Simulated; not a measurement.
**Angle-resolved view of the (100) face of CsCl-type TiFe (8-atom slab)**

Aim: the bands that angle-resolved photoemission would see on the (100) face of CsCl-type TiFe (8-atom slab), and the vacuum level.

Calculated with an electronic-structure code; DFT, PBEsol, plane-wave PAW, default files, scalar-relativistic.

## 1. The structure

It takes space group Pm-3m (No. 221, cubic). Conventional cell: a = 2.976 Å, b = 2.976 Å, c = 2.976 Å, α = 90.00°, β = 90.00°, γ = 90.00°. Nearest to Fe lie 8 Ti at 2.58 Å. Nearest to Ti lie 8 Fe at 2.58 Å. Farther neighbours are not listed.

## 2. The crystal that the slab is cut from

The crystal itself, as given and without relaxation, is the reference for what the surface changes.

input.yaml

```yaml
crystal:
  lattice:
    - [2.976, 0.0, 0.0]
    - [0.0, 2.976, 0.0]
    - [0.0, 0.0, 2.976]
  atoms:
    - { symbol: Fe, position: [0.0, 0.0, 0.0], spin: 3.0 }
    - { symbol: Ti, position: [0.5, 0.5, 0.5], spin: 1.0 }
magnetization:
  spin_polarized: true
kpoints:
  mp_grid: { grid: [8, 8, 8] }
scf:
  occupations: { method: fermi_dirac, width: 0.05 }
  n_extra_bands: 4
hamiltonian:
  xc: pbesol
  pseudopotentials: { kind: paw }
output:
  forces: true
  stress: true
```

Command:

```console
> dft run input.yaml --threads 4 --pin off --max-ram 14336MiB --backend cpu --events-out ev --progress --plain --runs-dir out
```

Numbers of over 12 decimals in the logs are rounded to 6 here.

The log of the run:

```text
Warning: the band count 18 (scf.n_extra_bands) hosts the net moment |M| = 4.0000 μB (N_el = 28) but caps the reachable moment at 2·n_bands − N_el = 8.0000 μB, below the 20 bands that the automatic rule leaves for it — a moment growing past the seed, or the majority channel's smearing tail, pins there with fewer empty majority states than that count leaves; raise or omit scf.n_extra_bands unless the cap is intended
scf.n_extra_bands = 4 over 14 filled bands (N_el = 28.0): the run solves 18 bands
Engine: dft, aarch64-unknown-linux-gnu
Pseudopotentials: kind: paw
Pseudopotential: Fe, paw, valence charge 16, recommended cutoff 420 eV (normal), Fe.paw
Pseudopotential: Ti, paw, valence charge 12, recommended cutoff 420 eV (normal), Ti.paw
Functional definition: PBEsol
  exchange = pbesol_x
  correlation = pbesol_c
Crystal: 2 atoms, lattice volume = 26.357 Å³
Basis set: ecut = 420 eV, 485 PW (Γ), exchange–correlation on 40×40×40 points (8 copies of the dense FFT grid, shifted against one another)
Bands: 18, of which v1, the nominal top of the filled ones, is band 14 counted from 1 (13 counted from 0)
Symmetry: 48 space group operations
Space group: Pm-3m (ITA 221), of the structure as read, at distance tolerance 3.0e-5 Å
Magnetic group: BNS 221.92 (UNI 1594), of the structure as read, at distance tolerance 3.0e-5 Å
k-points: 35 of 512
Non-local potential: Fe, projectors of the file, l = 0: 3, l = 1: 2, l = 2: 3, l = 3: 1
Non-local potential: Ti, projectors of the file, l = 0: 3, l = 1: 2, l = 2: 3, l = 3: 1
PAW form: soft (Blöchl's): semilocal exchange-correlation on the pseudo side does not see the compensation charge
PAW frozen core: Fe, regenerated for the run's functional, and the local potential with it (the file was generated under x = pbe(κ = 0.804, μ = 0.219515), c = pbe(β = 0.066725))
PAW frozen core: Ti, regenerated for the run's functional, and the local potential with it (the file was generated under x = pbe(κ = 0.804, μ = 0.219515), c = pbe(β = 0.066725))
PAW one-centre angular grid: Fe, 590 points (default); XC on 64 Gauss nodes
PAW one-centre angular grid: Ti, 590 points (default); XC on 64 Gauss nodes
Initial density: superposition of atomic densities (chi_scale 0.1, normalization cell)
Starting moments: Σ|m| = 4 μB on 2 of 2 sites
Initial wavefunctions: pseudopotential atomic-orbital guess
Functional: x = pbesol(κ = 0.804, μ = 0.123457), c = pbesol(β = 0.046)
SCF iter   1: F=—  HF=-6925.009387 eV  |F-HF|=—  |Δ(HF+E_count)|=         —  Δρ=2.39e-1 (↑2.39e-1 ↓1.47e-1)  dr2=2.50e0  dr2_m=8.58e0  M=0.149 μB ∫|m|=0.740 μB  β_m=0.30  ethr=3.10e-3  ⟨swp⟩=3.2  Hψ=4746  notcnv=0
Mixer restart at iter 1: flushing history
preconditioner: auto → none  [metal: Δε(μ)=0.012 eV  Ē_g=4.319 eV  σ=0.050 eV  W_gap=0.06  n_scr=6 (ndim 8)  ℏωp=25.1 eV  f_vac=0.000  D(μ)=1.16/eV (n_scr^D=6)  sad-step TF]
SCF iter   2: F=—  HF=-6923.481363 eV  |F-HF|=—  |Δ(HF+E_count)|=    1.53e0  Δρ=1.51e-1 (↑1.51e-1 ↓1.32e-1)  dr2=8.62e-1  dr2_m=4.60e0  M=0.113 μB ∫|m|=0.638 μB  β_m=0.64  ethr=3.10e-3  ⟨swp⟩=2.3  Hψ=2497  notcnv=0
SCF iter   3: F=—  HF=-6922.748360 eV  |F-HF|=—  |Δ(HF+E_count)|=   7.33e-1  Δρ=1.93e-1 (↑1.93e-1 ↓1.46e-1)  dr2=2.74e1  dr2_m=1.43e-1  M=0.114 μB ∫|m|=0.315 μB  β_m=0.42  ethr=3.08e-3  ⟨swp⟩=3.7  Hψ=4625  notcnv=0  recentre
SCF iter   4: F=—  HF=-6923.532754 eV  |F-HF|=—  |Δ(HF+E_count)|=   7.84e-1  Δρ=1.73e-2 (↑4.22e-3 ↓1.73e-2)  dr2=1.03e-1  dr2_m=1.21e-2  M=0.025 μB ∫|m|=0.369 μB  β_m=0.45  ethr=3.08e-3  ⟨swp⟩=3.7  Hψ=3589  notcnv=0
SCF iter   5: F=—  HF=-6923.606190 eV  |F-HF|=—  |Δ(HF+E_count)|=   7.34e-2  Δρ=7.16e-3 (↑3.22e-3 ↓7.16e-3)  dr2=1.68e-2  dr2_m=2.88e-3  M=0.031 μB ∫|m|=0.317 μB  β_m=0.72  ethr=3.69e-4  ⟨swp⟩=2.2  Hψ=2138  notcnv=0
SCF iter   6: F=—  HF=-6923.632390 eV  |F-HF|=—  |Δ(HF+E_count)|=   2.62e-2  Δρ=2.33e-3 (↑2.19e-3 ↓2.33e-3)  dr2=2.50e-4  dr2_m=1.14e-3  M=0.036 μB ∫|m|=0.216 μB  β_m=0.78  ethr=6.00e-5  ⟨swp⟩=2.1  Hψ=1983  notcnv=0
SCF iter   7: F=—  HF=-6923.632662 eV  |F-HF|=—  |Δ(HF+E_count)|=   2.73e-4  Δρ=2.47e-3 (↑2.47e-3 ↓4.31e-4)  dr2=1.36e-3  dr2_m=4.22e-4  M=0.032 μB ∫|m|=0.179 μB  β_m=0.89  ethr=8.91e-7  ⟨swp⟩=2.1  Hψ=2561  notcnv=0
SCF iter   8: F=—  HF=-6923.632913 eV  |F-HF|=—  |Δ(HF+E_count)|=   2.50e-4  Δρ=1.00e-3 (↑1.00e-3 ↓5.37e-4)  dr2=1.67e-4  dr2_m=1.10e-4  M=0.026 μB ∫|m|=0.132 μB  β_m=0.87  ethr=8.91e-7  ⟨swp⟩=2.1  Hψ=2112  notcnv=0
SCF iter   9: F=—  HF=-6923.633039 eV  |F-HF|=—  |Δ(HF+E_count)|=   1.26e-4  Δρ=4.65e-4 (↑3.81e-4 ↓4.65e-4)  dr2=3.49e-6  dr2_m=4.15e-5  M=0.021 μB ∫|m|=0.098 μB  β_m=0.93  ethr=5.98e-7  ⟨swp⟩=2.4  Hψ=2057  notcnv=0
SCF iter  10: F=—  HF=-6923.633053 eV  |F-HF|=—  |Δ(HF+E_count)|=   1.39e-5  Δρ=3.55e-4 (↑3.55e-4 ↓1.73e-4)  dr2=8.90e-6  dr2_m=1.66e-5  M=0.016 μB ∫|m|=0.074 μB  β_m=0.97  ethr=1.25e-8  ⟨swp⟩=2.4  Hψ=2338  notcnv=0
SCF iter  11: F=—  HF=-6923.633063 eV  |F-HF|=—  |Δ(HF+E_count)|=   9.73e-6  Δρ=1.45e-4 (↑9.77e-5 ↓1.45e-4)  dr2=5.39e-7  dr2_m=3.50e-6  M=0.011 μB ∫|m|=0.051 μB  β_m=0.98  ethr=1.25e-8  ⟨swp⟩=2.3  Hψ=2337  notcnv=0
SCF iter  12: F=—  HF=-6923.633065 eV  |F-HF|=—  |Δ(HF+E_count)|=   2.63e-6  Δρ=6.69e-5 (↑5.91e-5 ↓6.69e-5)  dr2=1.15e-8  dr2_m=9.57e-7  M=0.007 μB ∫|m|=0.033 μB  β_m=0.99  ethr=1.93e-9  ⟨swp⟩=2.9  Hψ=2502  notcnv=0
SCF iter  13: F=—  HF=-6923.633067 eV  |F-HF|=—  |Δ(HF+E_count)|=   1.20e-6  Δρ=3.78e-5 (↑2.63e-5 ↓3.78e-5)  dr2=3.58e-8  dr2_m=2.47e-7  M=0.004 μB ∫|m|=0.018 μB  β_m=1.00  ethr=4.09e-11  ⟨swp⟩=3.4  Hψ=3379  notcnv=0
SCF iter  14: F=—  HF=-6923.633067 eV  |F-HF|=—  |Δ(HF+E_count)|=   4.40e-7  Δρ=1.30e-5 (↑5.55e-6 ↓1.30e-5)  dr2=1.33e-8  dr2_m=2.04e-8  M=0.001 μB ∫|m|=0.005 μB  β_m=1.00  ethr=4.09e-11  ⟨swp⟩=3.3  Hψ=3228  notcnv=0
SCF iter  15: F=—  HF=-6923.633067 eV  |F-HF|=—  |Δ(HF+E_count)|=   4.02e-8  Δρ=1.17e-6 (↑1.17e-6 ↓2.48e-7)  dr2=3.53e-10  dr2_m=7.11e-11  M=-0.000 μB ∫|m|=0.001 μB  β_m=1.00  ethr=4.09e-11  ⟨swp⟩=3.0  Hψ=2723  notcnv=0
SCF iter  16: F=-6923.633067 eV  HF=-6923.633067 eV  |F-HF|=3.02e-9  |Δ(HF+E_count)|=  2.72e-10  Δρ=1.98e-6 (↑1.33e-6 ↓1.98e-6)  dr2=3.16e-9  dr2_m=2.71e-11  M=-0.000 μB ∫|m|=0.001 μB  ethr=1.26e-12  ⟨swp⟩=1.1  Hψ=3484  notcnv=0
SCF 1 converged in 16 iterations: F = -6923.633067 eV  dr2 = 3.16e-9
  greatest PAW one-centre occupation: 1.000 electrons in one spin orbital (limit 2), on the Fe atom at site 0 (counted from 0), in its partial waves of l = 0
SCF converged after 16 iterations
Magnetization: -0.0001 μB (13.9999 up, 14.0001 down)
Absolute magnetization: 0.0006 μB (∫|ρ↑−ρ↓|, with the PAW one-centre terms)
Spin contamination: 0.0000 ħ² per cell (⟨S²⟩ above its minimum at these occupations)
Per-site moments (μB) at R_I (Å): [(-0.000371084, 1.063133), (0.000153349, 1.063133)]
Free energy (F): -6923.633067 eV
Harris-Foulkes:  -6923.633067 eV  (|F-HF|=3.02e-9)
Internal energy: -6923.625868 eV  (E = F + TS)
E sigma→0 (E₀):  -6923.629468 eV
Entropy (-TS):   -0.007199 eV (-3.599 meV/atom)
Fermi energy:    16.913891 eV
--- Per-component energies (eV) ---
  E_band       = -355.030830
  E_kinetic    = 628.264486
  E_local      = -2962.312209  (includes V_loc(G=0)·N_el)
  E_nonlocal   = 223.871540
  E_hartree    = 1248.172197
  E_xc         = -215.600188
  E_vxc        = -275.306486  (∫ρ·V_xc dr)
  E_paw        = -2355.630967  (= ΣΔE_a)
  E_vpaw       = -465.895864  (= ΣTr[D̂ρ^β])
  E_aug_tail   = 0.000885  (compensation charges beyond the density's cutoff)
  E_ewald      = -3490.710198
  E_core_change = 0.318586  (= ΣΔE_core)
  E_smearing   = -0.007199  (= −TS)
  E_closure    = 0.000000  (closes the sum)
  Σ components = -6923.633067   (vs F -6923.633067, Δ=0.00e0)
--- Forces (eV/Å), atoms counted from 1 ---
  atom   1  Fe     0.00000000     0.00000000    -0.00000000
  atom   2  Ti     0.00000000     0.00000000     0.00000000
  max |Σ_I F_I| component: 6.71e-30 eV/Å
--- Stress (GPa, compression-positive) ---
      -11.350866       0.000000       0.000000
        0.000000     -11.350866       0.000000
        0.000000       0.000000     -11.350866
  P = ⅓ Tr σ = -11.3509 GPa (-113.509 kbar)
```

Wall time 2.6 s (4 threads of Arm Neoverse V1, shared host); peak memory 0.35 GiB; 6 s of CPU time.

Numbers from this step:

- free energy: -6923.6331 eV
- energy at zero smearing: -6923.6295 eV
- smearing term TS: 0.007199 eV
- Fermi energy: 16.91 eV
- absolute magnetization: 0 μB
- symmetry operations: 48
- pressure: -11.35 GPa

At this lattice the functional leaves a pressure of -11.4 GPa, which narrows the bands against the functional's own equilibrium. The starting moments died away, so the state found is non-magnetic.

(Continued in part 2 of 5.)

[Logs are printed without paths, hosts, clocks, repeated set-up lines and the standing remarks that a program may print on its own settings, such as how far it seeks lower states.]

[Hosts, paths, dates, database ids (printed as entryN), source tags and the programs' standing remarks are cut or masked in the printed files.]

[Maps of the electrostatic potential energy from the program leave out the sawtooth potential of an applied field or a dipole correction, so their vacuum need not be flat; work functions include it.]
